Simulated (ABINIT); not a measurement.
Ca2FeH6 (Fm-3m), treated twice.

The structure is cubic, space group Fm-3m (No. 225). The conventional cell has a = 6.992 Å, b = 6.992 Å, c = 6.992 Å, α = 90.00°, β = 90.00°, γ = 90.00°. Nearest to Ca lie 12 H at 2.48 Å. Nearest to Fe lie 6 H at 1.59 Å. Nearest to H lie 1 Fe at 1.59 Å and 4 H at 2.25 Å and 4 Ca at 2.48 Å. Farther neighbours are not listed.

```
Ca Fe H
1.0
     0.00000    3.49608    3.49608
     3.49608    0.00000    3.49608
     3.49608    3.49608    0.00000
Ca Fe H
2 1 6
Direct
  0.25000 0.25000 0.25000
  0.75000 0.75000 0.75000
  0.00000 0.00000 0.00000
  0.77197 0.22803 0.22803
  0.22803 0.77197 0.77197
  0.22803 0.77197 0.22803
  0.77197 0.22803 0.77197
  0.22803 0.22803 0.77197
  0.77197 0.77197 0.22803
```

The cell and positions are those that the Materials Project relaxed with its own functionals (PBE, PBE+U or r2SCAN), kept fixed.

The first (ABINIT, G0W0 on LDA, norm-conserving files, 2×2×2 mesh, 77 bands, screening to 114.3 eV, Godby-Needs plasmon pole) moved the gap on the mesh from 1.21 eV to 2.33 eV.

What gap does the second give (ABINIT, G0W0 on LDA, norm-conserving files, 2×2×2 mesh, 77 bands, screening to 114.3 eV, contour deformation)?

2.29 eV, that is −0.04 eV from the first. These two treatments agree here; that need not hold for other pole counts or grids.

In the G0W0 run levels were corrected at 2 k points alone, so a gap called «on the mesh» is the least over those, and an edge elsewhere would be missed.

The 2×2×2 mesh is coarse for this cell, which bears on the long-range parts of exchange and screening.

Wall times in the study that this comes from, which may hold more runs than are used here (ABINIT, LDA, Ca2FeH6, 9 atoms, cutoff 39 Ha), all on 1 thread of Arm Neoverse V1, shared host:

| run | k-mesh | bands | screening cutoff | frequencies | wall time |
| --- | --- | --- | --- | --- | --- |
| SCF | 6×6×6 | – | – | – | 2.8 min |
| states at fixed density | 2×2×2 | 173 | – | – | 2.1 min |
| screening | 2×2×2 | 77 | 4.2 Ha | plasmon pole | 27 s |
| G0W0 self-energy | 2×2×2 | 77 | 4.2 Ha | plasmon pole | 13 s |
| screening | 2×2×2 | 77 | 4.2 Ha | – | 34 s |
| G0W0 self-energy | 2×2×2 | 77 | 4.2 Ha | contour deformation | 9.9 s |

Each time is that of one step. Some steps read the files of earlier runs, which need not all be listed here.

[Paths, hosts, dates, memory and timing lines, banners, echoed tables and standing remarks are left out of the program output.]

[Logs are printed without paths, hosts, clocks, repeated set-up lines and the standing remarks that a program may print on its own settings, such as how far it seeks lower states.]

[Runs of the session that timed out or met a known fault of the program may be left out.]

[Hosts, paths, dates, database ids (printed as entryN), source tags and the programs' standing remarks are cut or masked in the printed files.]

[G0W0 gaps are taken among the corrected bands and points alone; a level outside them can change the order at an edge.]

[Where the unnamed code stands beside ABINIT at settings called matched, ABINIT's density can come from a denser mesh and the files from another edition; pairs whose starting gaps differed by over 0.03 eV were left out, so agreement reads better than it is.]
